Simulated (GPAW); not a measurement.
## SiC (Moissanite): what the settings do to the optical spectrum

Aim: to see which settings the spectrum of SiC (Moissanite) depends on, and what each costs.

Method: DFT, PBE, plane-wave PAW (GPAW data sets), scalar-relativistic, RPA, optical limit, in GPAW 26.7.0.

## 1. The structure

The structure is hexagonal, space group P6_3mc (No. 186). The conventional cell has a = 3.076 Å, b = 3.076 Å, c = 5.048 Å, α = 90.00°, β = 90.00°, γ = 120.00°. Nearest to Si lie 4 C at 1.87 to 1.94 Å. C has 4 Si at 1.87 to 1.94 Å nearest. Farther neighbours are not listed.

## 2. Ground state

The self-consistent density comes first; it also tells whether there is a gap, which decides the occupations and the need for a Drude term.

This step: DFT, PBE, plane-wave PAW (GPAW data sets), scalar-relativistic, ground state (GPAW 26.7.0).

gs.py reads:

```python
from ase import Atoms
from ase.dft.bandgap import bandgap
from gpaw import GPAW, PW, FermiDirac

atoms = Atoms(['Si', 'Si', 'C', 'C'],
              cell=[[3.076000000000, 0.000000000000, 0.000000000000],
                    [-1.538000000000, 2.663894142000, 0.000000000000],
                    [0.000000000000, 0.000000000000, 5.048000000000]],
              scaled_positions=[[0.666666666700, 0.333333333300, 0.500000000000],
                                [0.333333333300, 0.666666666700, 0.000000000000],
                                [0.666666666700, 0.333333333300, 0.885000000000],
                                [0.333333333300, 0.666666666700, 0.385000000000]],
              pbc=[True, True, True])
atoms.calc = GPAW(mode=PW(500), xc='PBE', kpts={'size': (9, 9, 5), 'gamma': True},
                  occupations=FermiDirac(0.05), maxiter=150, txt='gs.txt')
print('energy (eV)', atoms.get_potential_energy())
print('Fermi level (eV)', atoms.calc.get_fermi_level())
print('valence electrons', atoms.calc.get_number_of_electrons())
print('gap (eV)', bandgap(atoms.calc, output=None)[0])
print('direct gap (eV)', bandgap(atoms.calc, direct=True, output=None)[0])
atoms.calc.write('gs.gpw')
```

On the command line:

```
$ OMP_NUM_THREADS=1 python gs.py
```

Numbers of over 12 decimals in the logs are rounded to 6 here.

The program printed:

```text
__  _  _
 | _ |_)|_||  |
 |__||  | ||/\| - 26.7.0

Versions:
  Python: 3.12.14
  ASE:    3.29.0
  Numpy:  2.5.5
  Scipy:  1.18.1
  Libxc:  7.0.0

Input parameters:
  mode=PW(ecut=500.0),
  kpts=MonkhorstPack(size=(9, 9, 5), gamma=True),
  maxiter=150,
  occupations=Occupations(name='fermi-dirac', width=0.05, fixmagmom=False),
  xc=XC(name='PBE')

Diagonalizing LCAO Hamiltonian
Converting LCAO to pw mode

           C

[...]
|         12 |        16.104 |     0.000 |
|         13 |        17.246 |     0.000 |

Gap: 2.315 eV
Transition (v -> c):
  (s=0, k=0, n=7, [0.00, 0.00, 0.00]) -> (s=0, k=26, n=8, [0.33, 0.33, 0.00])
Direct/indirect transitions are different
Direct gap: 4.106 eV
Transition at: (s=0, k=39, n=7, [0.44, 0.00, 0.00])

--- standard output ---
energy (eV) -29.881950
Fermi level (eV) 9.894937
valence electrons 16.0
gap (eV) 2.315314
direct gap (eV) 4.106055
[key lines of the parts left out:]
Converged in 8 steps
Free energy:     -29.881950
dipole moment: (0.000012, -0.000010, -8.909882)  # |e|*Ang
```

It took 6.4 s on 1 thread of AMD EPYC 9R14 (Zen 4), shared host; peak memory 0.16 GiB.

This step gave:

```
energy                 : -29.88 eV
Fermi energy           : 9.895 eV
gap on the k-mesh      : 2.315 eV
direct gap on the mesh : 4.106 eV
electrons              : 16
```

There is a gap, 2.32 eV on this mesh (points off the mesh can give less), so no carriers' term is needed.

## 3. Bands for the response

The response needs many more empty bands than the density does.

This step: DFT, PBE, plane-wave PAW (GPAW data sets), scalar-relativistic, bands at fixed density (GPAW 26.7.0).

nscf.py reads:

```python
from ase.dft.bandgap import bandgap
from gpaw import GPAW, FermiDirac

calc = GPAW('gs.gpw').fixed_density(kpts={'size': (12, 12, 6), 'gamma': True}, nbands=35, convergence={'bands': 29},
                                    occupations=FermiDirac(0.001), txt='nscf.txt')
print('gap (eV)', bandgap(calc, output=None)[0])
print('direct gap (eV)', bandgap(calc, direct=True, output=None)[0])
print('top band over the Fermi level (eV)', min(calc.get_eigenvalues(kpt=k)[28] for k in range(len(calc.get_ibz_k_points()))) - calc.get_fermi_level())
calc.write('full.gpw', mode='all')
```

On the command line:

```
$ OMP_NUM_THREADS=1 python nscf.py
```

The program printed:

```text
Diagonalizing LCAO Hamiltonian
Converting LCAO to pw mode
convergence criteria:
- Maximum integral of absolute [eigenst]ate change: 4e-08 eV^2 / valence electron
maximum number of iterations: 150

SCF iterations
|iter     |      energy | eigst |  dens |
|iter:   1||             | +2.91 |       |
|iter:   2||             | +1.40 |       |
|iter:   3||             | -0.15 |       |
[...]
|iter:  11||             | -6.62 |       |
|iter:  12||             | -7.12 |       |
|iter:  13||             | -7.59c|       |
SCF steps: 13
  __  _  _
 | _ |_)|_||  |
 |__||  | ||/\| - 26.7.0

Versions:
  Python: 3.12.14
  ASE:    3.29.0
  Numpy:  2.5.5
  Scipy:  1.18.1
  Libxc:  7.0.0

Input parameters:
  mode=PW(ecut=500.0),
  convergence={'bands': 29},
  gpts=array([16, 16, 27]),
  kpts=MonkhorstPack(size=(12, 12, 6), gamma=True),
  maxiter=150,
  nbands=35,
  occupations=Occupations(name='fermi-dirac', width=0.001, fixmagmom=False),
  parallel={},
  xc=XC(name='PBE')

--- standard output ---
gap (eV) 2.315314
direct gap (eV) 4.069748
top band over the Fermi level (eV) 24.478755
```

Run time: 34 s. Hardware: 1 thread; peak memory 0.23 GiB.

Read-outs, printed or worked out from the files:

| Item | Value |
| --- | --- |
| direct gap on the mesh | 4.070 eV |

## 4. Dielectric function, RPA

Transitions between filled and empty bands, summed over the zone, give the optical response, so mesh, band count and broadening shape it.

The induced potential is part of this response.

This step: DFT, PBE, plane-wave PAW (GPAW data sets), scalar-relativistic, RPA, optical limit (GPAW 26.7.0).

df.py reads:

```python
from gpaw.response.df import DielectricFunction

df = DielectricFunction('full.gpw', frequencies={'type': 'nonlinear', 'domega0': 0.03, 'omega2': 8},
                        ecut=50,
                        eta=0.15,
                        nbands=29,
                        txt='df.txt')
for direction in ['x', 'z']:
    df.get_dielectric_function(xc='RPA', direction=direction, filename=f'df_{direction}.csv')
```

On the command line:

```
$ OMP_NUM_THREADS=1 python df.py
```

The program printed:

```text
Using integrator: PointIntegrator
NonLinearFrequencyDescriptor(from 0.000 to 45.857 eV, 454 points)
Nonperiodic BCs:  [False False False]
Using integrator: PointIntegrator
NonLinearFrequencyDescriptor(from 0.000 to 45.857 eV, 454 points)
Nonperiodic BCs:  [False False False]

Calculating chi0 body with:
    Ground state adapter containing:
    Number of spins: 1
    Number of kpoints: 864
    Number of irreducible kpoints: 100
    Number of completely occupied states: 8
    Number of partially occupied states: 8

    Linear response parametrization:
    q_c: [0.0, 0.0, 0.0]
[...]
Calculating chi0 optical extensions with:
    Ground state adapter containing:
    Number of spins: 1
    Number of kpoints: 864
    Number of irreducible kpoints: 100
    Number of completely occupied states: 8
    Number of partially occupied states: 8

    Linear response parametrization:
    Number of frequency points: 454
    Planewave cutoff: 50.0
    Number of bands: 29
    Number of planewaves: 35
    Broadening (eta): 0.15
Integrating chi0 head and wings.

Symmetries of q_c:
    Direct symmetries (Uq -> q): 6
    Indirect symmetries (TUq -> q): 6
In total 12 allowed symmetries.

100 groups of equivalent kpoints. 88.425926% reduction.

Integral kind: spectral function wings
```

The job ended after 4.9 s (1 thread; peak memory 0.23 GiB).

This step gave:

- electronic dielectric constant ε∞, mean over x, y and z (by symmetry where fewer were run): 6.799
- main peak of Im epsilon, first axis: 6.275 eV

Values under the direct gap are tails of Lorentzian lines. The Im ε by photon energy; read off at these points:

| photon energy (eV) | E ∥ x | E ∥ z |
| --- | --- | --- |
| 0.000 | 0 | 0 |
| 0.250 | 0.00764 | 0.00964 |
| 0.500 | 0.0154 | 0.0195 |
| 0.750 | 0.0234 | 0.0297 |
| 1.000 | 0.0318 | 0.0405 |
| 1.250 | 0.0408 | 0.0521 |
| 1.500 | 0.0505 | 0.0649 |
| 1.750 | 0.0613 | 0.0793 |
| 2.000 | 0.0733 | 0.0956 |
| 2.250 | 0.0869 | 0.115 |
| 2.500 | 0.103 | 0.138 |
| 2.750 | 0.122 | 0.165 |
| 3.000 | 0.144 | 0.201 |
| 3.250 | 0.172 | 0.246 |
| 3.500 | 0.208 | 0.309 |
| 3.750 | 0.256 | 0.399 |
| 4.000 | 0.323 | 0.543 |
| 4.250 | 0.428 | 0.808 |
| 4.500 | 0.630 | 1.47 |
| 4.750 | 1.11 | 3.98 |
| 5.000 | 2.32 | 8.00 |
| 5.250 | 2.92 | 6.44 |
| 5.500 | 4.39 | 9.52 |
| 5.750 | 7.71 | 11.0 |
| 6.000 | 13.1 | 12.9 |
| 6.250 | 15.8 | 16.5 |
| 6.282 | 15.9 | 17.3 |
| 6.387 | 15.0 | 19.8 |
| 6.500 | 13.7 | 17.8 |
| 6.750 | 14.1 | 13.1 |
| 7.000 | 14.2 | 12.3 |
| 7.250 | 15.0 | 14.4 |
| 7.323 | 15.2 | 14.3 |
| 7.500 | 13.2 | 14.6 |
| 7.750 | 10.9 | 12.4 |
| 8.000 | 10.9 | 9.30 |
| 8.250 | 10.7 | 9.53 |
| 8.500 | 9.95 | 8.28 |
| 8.750 | 9.35 | 8.24 |
| 9.000 | 9.09 | 7.93 |
| 9.250 | 8.66 | 7.60 |
| 9.500 | 6.20 | 6.76 |
| 9.750 | 6.15 | 5.40 |
| 10.000 | 6.03 | 4.90 |
| 10.250 | 4.85 | 4.94 |
| 10.500 | 4.90 | 3.79 |
| 10.750 | 5.18 | 4.04 |
| 11.000 | 4.41 | 3.68 |
| 11.250 | 3.71 | 2.91 |
| 11.500 | 3.46 | 2.96 |
| 11.750 | 3.35 | 3.35 |
| 12.000 | 3.08 | 3.34 |
| 12.250 | 2.62 | 2.74 |
| 12.500 | 2.19 | 2.23 |
| 12.750 | 2.34 | 2.24 |
| 13.000 | 2.27 | 2.42 |
| 13.250 | 2.17 | 2.22 |
| 13.500 | 2.07 | 2.23 |
| 13.750 | 1.95 | 1.91 |

The Im ε (E ∥ x) has its highest peak at 6.28 eV. 

## 5. Scissors of 0.4 eV

A scissors shift moves all empty bands up rigidly, as a cheap stand-in for the quasiparticle correction.

df.py: that of step 4 with these lines changed.

```diff
@@ -6,2 +6,3 @@
                         nbands=29,
+                        eshift=0.4,
                         txt='df.txt')
```

On the command line:

```
$ OMP_NUM_THREADS=1 python df.py
```

The program printed:

```text
Using integrator: PointIntegrator
NonLinearFrequencyDescriptor(from 0.000 to 45.857 eV, 454 points)
Nonperiodic BCs:  [False False False]
Using integrator: PointIntegrator
NonLinearFrequencyDescriptor(from 0.000 to 45.857 eV, 454 points)
Nonperiodic BCs:  [False False False]

Calculating chi0 body with:
    Ground state adapter containing:
    Number of spins: 1
    Number of kpoints: 864
    Number of irreducible kpoints: 100
    Number of completely occupied states: 8
    Number of partially occupied states: 8

    Linear response parametrization:
    q_c: [0.0, 0.0, 0.0]
[...]
Calculating chi0 optical extensions with:
    Ground state adapter containing:
    Number of spins: 1
    Number of kpoints: 864
    Number of irreducible kpoints: 100
    Number of completely occupied states: 8
    Number of partially occupied states: 8

    Linear response parametrization:
    Number of frequency points: 454
    Planewave cutoff: 50.0
    Number of bands: 29
    Number of planewaves: 35
    Broadening (eta): 0.15
Integrating chi0 head and wings.

Symmetries of q_c:
    Direct symmetries (Uq -> q): 6
    Indirect symmetries (TUq -> q): 6
In total 12 allowed symmetries.

100 groups of equivalent kpoints. 88.425926% reduction.

Integral kind: spectral function wings
```

The job ended after 4.8 s (1 thread; peak memory 0.23 GiB).

This step gave:

```
electronic dielectric constant ε∞, mean over x, y and z (by symmetry where fewer were run) : 6.511
main peak of Im epsilon, first axis                                                        : 6.675 eV
```

The runs together, line E ∥ x. Im ε, E ∥ x against photon energy; read off at these points:

| photon energy (eV) | base run | scissors of 0.4 eV |
| --- | --- | --- |
| 0.000 | 0 | 0 |
| 0.250 | 0.00764 | 0.00646 |
| 0.500 | 0.0154 | 0.0130 |
| 0.750 | 0.0234 | 0.0197 |
| 1.000 | 0.0318 | 0.0268 |
| 1.250 | 0.0408 | 0.0342 |
| 1.500 | 0.0505 | 0.0422 |
| 1.750 | 0.0613 | 0.0509 |
| 2.000 | 0.0733 | 0.0605 |
| 2.250 | 0.0869 | 0.0713 |
| 2.500 | 0.103 | 0.0835 |
| 2.750 | 0.122 | 0.0976 |
| 3.000 | 0.144 | 0.114 |
| 3.250 | 0.172 | 0.134 |
| 3.500 | 0.208 | 0.158 |
| 3.750 | 0.256 | 0.189 |
| 4.000 | 0.323 | 0.229 |
| 4.250 | 0.428 | 0.283 |
| 4.500 | 0.630 | 0.362 |
| 4.750 | 1.11 | 0.495 |
| 5.000 | 2.32 | 0.769 |
| 5.250 | 2.92 | 1.50 |
| 5.500 | 4.39 | 2.62 |
| 5.750 | 7.71 | 3.45 |
| 6.000 | 13.1 | 5.33 |
| 6.250 | 15.8 | 10.0 |
| 6.282 | 15.9 | 10.8 |
| 6.500 | 13.7 | 14.2 |
| 6.656 | 13.7 | 15.9 |
| 6.750 | 14.1 | 15.4 |
| 7.000 | 14.2 | 13.6 |
| 7.250 | 15.0 | 14.3 |
| 7.323 | 15.2 | 14.1 |
| 7.500 | 13.2 | 14.4 |
| 7.750 | 10.9 | 15.1 |
| 8.000 | 10.9 | 12.1 |
| 8.250 | 10.7 | 10.7 |
| 8.500 | 9.95 | 10.9 |
| 8.750 | 9.35 | 10.3 |
| 9.000 | 9.09 | 9.79 |
| 9.250 | 8.66 | 8.82 |
| 9.500 | 6.20 | 9.37 |
| 9.750 | 6.15 | 7.57 |
| 10.000 | 6.03 | 5.99 |
| 10.250 | 4.85 | 6.20 |
| 10.500 | 4.90 | 5.60 |
| 10.750 | 5.18 | 4.74 |
| 11.000 | 4.41 | 5.09 |
| 11.250 | 3.71 | 4.94 |
| 11.500 | 3.46 | 4.15 |
| 11.750 | 3.35 | 3.60 |
| 12.000 | 3.08 | 3.43 |
| 12.250 | 2.62 | 3.13 |
| 12.500 | 2.19 | 3.04 |
| 12.750 | 2.34 | 2.37 |
| 13.000 | 2.27 | 2.21 |
| 13.250 | 2.17 | 2.39 |
| 13.500 | 2.07 | 2.19 |
| 13.750 | 1.95 | 2.19 |

ε∞ goes from 6.80 to 6.51 and the main peak goes from 6.27 to 6.68 eV, at about the same cost with the bands' step included (this step alone took 4.8 s, against 4.9 s).

## 6. Scissors of 0.8 eV

df.py: that of step 5 with these lines changed.

```diff
@@ -6,3 +6,3 @@
                         nbands=29,
-                        eshift=0.4,
+                        eshift=0.8,
                         txt='df.txt')
```

On the command line:

```
$ OMP_NUM_THREADS=1 python df.py
```

The program printed:

```text
Using integrator: PointIntegrator
NonLinearFrequencyDescriptor(from 0.000 to 45.857 eV, 454 points)
Nonperiodic BCs:  [False False False]
Using integrator: PointIntegrator
NonLinearFrequencyDescriptor(from 0.000 to 45.857 eV, 454 points)
Nonperiodic BCs:  [False False False]

Calculating chi0 body with:
    Ground state adapter containing:
    Number of spins: 1
    Number of kpoints: 864
    Number of irreducible kpoints: 100
    Number of completely occupied states: 8
    Number of partially occupied states: 8

    Linear response parametrization:
    q_c: [0.0, 0.0, 0.0]
[...]
Calculating chi0 optical extensions with:
    Ground state adapter containing:
    Number of spins: 1
    Number of kpoints: 864
    Number of irreducible kpoints: 100
    Number of completely occupied states: 8
    Number of partially occupied states: 8

    Linear response parametrization:
    Number of frequency points: 454
    Planewave cutoff: 50.0
    Number of bands: 29
    Number of planewaves: 35
    Broadening (eta): 0.15
Integrating chi0 head and wings.

Symmetries of q_c:
    Direct symmetries (Uq -> q): 6
    Indirect symmetries (TUq -> q): 6
In total 12 allowed symmetries.

100 groups of equivalent kpoints. 88.425926% reduction.

Integral kind: spectral function wings
```

Run time: 4.8 s. Hardware: 1 thread; peak memory 0.23 GiB.

This step gave:

- electronic dielectric constant ε∞, mean over x, y and z (by symmetry where fewer were run): 6.252
- main peak of Im epsilon, first axis: 7.072 eV

The runs together, line E ∥ x. Table of Im ε, E ∥ x by photon energy; read off at these points:

| photon energy (eV) | base run | scissors of 0.8 eV |
| --- | --- | --- |
| 0.00 | 0 | 0 |
| 0.50 | 0.0154 | 0.0111 |
| 1.00 | 0.0318 | 0.0228 |
| 1.50 | 0.0505 | 0.0357 |
| 2.00 | 0.0733 | 0.0507 |
| 2.50 | 0.103 | 0.0691 |
| 3.00 | 0.144 | 0.0927 |
| 3.50 | 0.208 | 0.125 |
| 4.00 | 0.323 | 0.173 |
| 4.50 | 0.630 | 0.251 |
| 5.00 | 2.32 | 0.408 |
| 5.50 | 4.39 | 0.975 |
| 6.00 | 13.1 | 2.75 |
| 6.28 | 15.9 | 4.24 |
| 6.50 | 13.7 | 6.77 |
| 7.00 | 14.2 | 15.4 |
| 7.10 | 14.4 | 15.9 |
| 7.32 | 15.2 | 13.6 |
| 7.50 | 13.2 | 13.9 |
| 8.00 | 10.9 | 14.7 |
| 8.50 | 9.95 | 11.3 |
| 9.00 | 9.09 | 10.9 |
| 9.50 | 6.20 | 9.59 |
| 10.00 | 6.03 | 9.03 |
| 10.50 | 4.90 | 6.13 |
| 11.00 | 4.41 | 5.08 |
| 11.50 | 3.46 | 5.20 |
| 12.00 | 3.08 | 3.85 |
| 12.50 | 2.19 | 3.45 |
| 13.00 | 2.27 | 2.78 |
| 13.50 | 2.07 | 2.31 |

ε∞ goes from 6.80 to 6.25 and the main peak goes from 6.27 to 7.07 eV, at about the same cost with the bands' step included (this step alone took 4.8 s, against 4.9 s).

## 7. Scissors of 1.2 eV

The gap is opened by hand; the transitions move up and the static response falls.

df.py: that of step 6 with these lines changed.

```diff
@@ -6,3 +6,3 @@
                         nbands=29,
-                        eshift=0.8,
+                        eshift=1.2,
                         txt='df.txt')
```

On the command line:

```
$ OMP_NUM_THREADS=1 python df.py
```

The program printed:

```text
Using integrator: PointIntegrator
NonLinearFrequencyDescriptor(from 0.000 to 45.857 eV, 454 points)
Nonperiodic BCs:  [False False False]
Using integrator: PointIntegrator
NonLinearFrequencyDescriptor(from 0.000 to 45.857 eV, 454 points)
Nonperiodic BCs:  [False False False]

Calculating chi0 body with:
    Ground state adapter containing:
    Number of spins: 1
    Number of kpoints: 864
    Number of irreducible kpoints: 100
    Number of completely occupied states: 8
    Number of partially occupied states: 8

    Linear response parametrization:
    q_c: [0.0, 0.0, 0.0]
[...]
Calculating chi0 optical extensions with:
    Ground state adapter containing:
    Number of spins: 1
    Number of kpoints: 864
    Number of irreducible kpoints: 100
    Number of completely occupied states: 8
    Number of partially occupied states: 8

    Linear response parametrization:
    Number of frequency points: 454
    Planewave cutoff: 50.0
    Number of bands: 29
    Number of planewaves: 35
    Broadening (eta): 0.15
Integrating chi0 head and wings.

Symmetries of q_c:
    Direct symmetries (Uq -> q): 6
    Indirect symmetries (TUq -> q): 6
In total 12 allowed symmetries.

100 groups of equivalent kpoints. 88.425926% reduction.

Integral kind: spectral function wings
```

It took 4.9 s on 1 thread; peak memory 0.23 GiB.

This step gave:

| Quantity | Value |
| --- | --- |
| electronic dielectric constant ε∞, mean over x, y and z (by symmetry where fewer were run) | 6.018 |
| main peak of Im epsilon, first axis | 7.472 eV |

The runs together, line E ∥ x. Im ε, E ∥ x against photon energy; read off at these points:

| photon energy (eV) | base run | scissors of 1.2 eV |
| --- | --- | --- |
| 0.00 | 0 | 0 |
| 0.50 | 0.0154 | 0.00956 |
| 1.00 | 0.0318 | 0.0196 |
| 1.50 | 0.0505 | 0.0305 |
| 2.00 | 0.0733 | 0.0430 |
| 2.50 | 0.103 | 0.0580 |
| 3.00 | 0.144 | 0.0767 |
| 3.50 | 0.208 | 0.101 |
| 4.00 | 0.323 | 0.136 |
| 4.50 | 0.630 | 0.188 |
| 5.00 | 2.32 | 0.275 |
| 5.50 | 4.39 | 0.466 |
| 6.00 | 13.1 | 1.29 |
| 6.28 | 15.9 | 2.60 |
| 6.50 | 13.7 | 3.18 |
| 7.00 | 14.2 | 8.81 |
| 7.32 | 15.2 | 14.4 |
| 7.50 | 13.2 | 15.9 |
| 8.00 | 10.9 | 14.3 |
| 8.50 | 9.95 | 15.1 |
| 9.00 | 9.09 | 10.7 |
| 9.50 | 6.20 | 10.6 |
| 10.00 | 6.03 | 9.08 |
| 10.50 | 4.90 | 8.18 |
| 11.00 | 4.41 | 6.21 |
| 11.50 | 3.46 | 4.78 |
| 12.00 | 3.08 | 5.09 |
| 12.50 | 2.19 | 3.66 |
| 13.00 | 2.27 | 3.26 |
| 13.50 | 2.07 | 2.50 |

ε∞ goes from 6.80 to 6.02 and the main peak goes from 6.27 to 7.47 eV, at about the same cost with the bands' step included (this step alone took 4.9 s, against 4.9 s).

(Part 1 of 2 ends here.)

[Machine, clock and banner lines and Python warnings are left out of the logs.]

[Logs are printed without paths, hosts, clocks, repeated set-up lines and the standing remarks that a program may print on its own settings, such as how far it seeks lower states.]

[Hosts, paths, dates, database ids (printed as entryN), source tags and the programs' standing remarks are cut or masked in the printed files.]
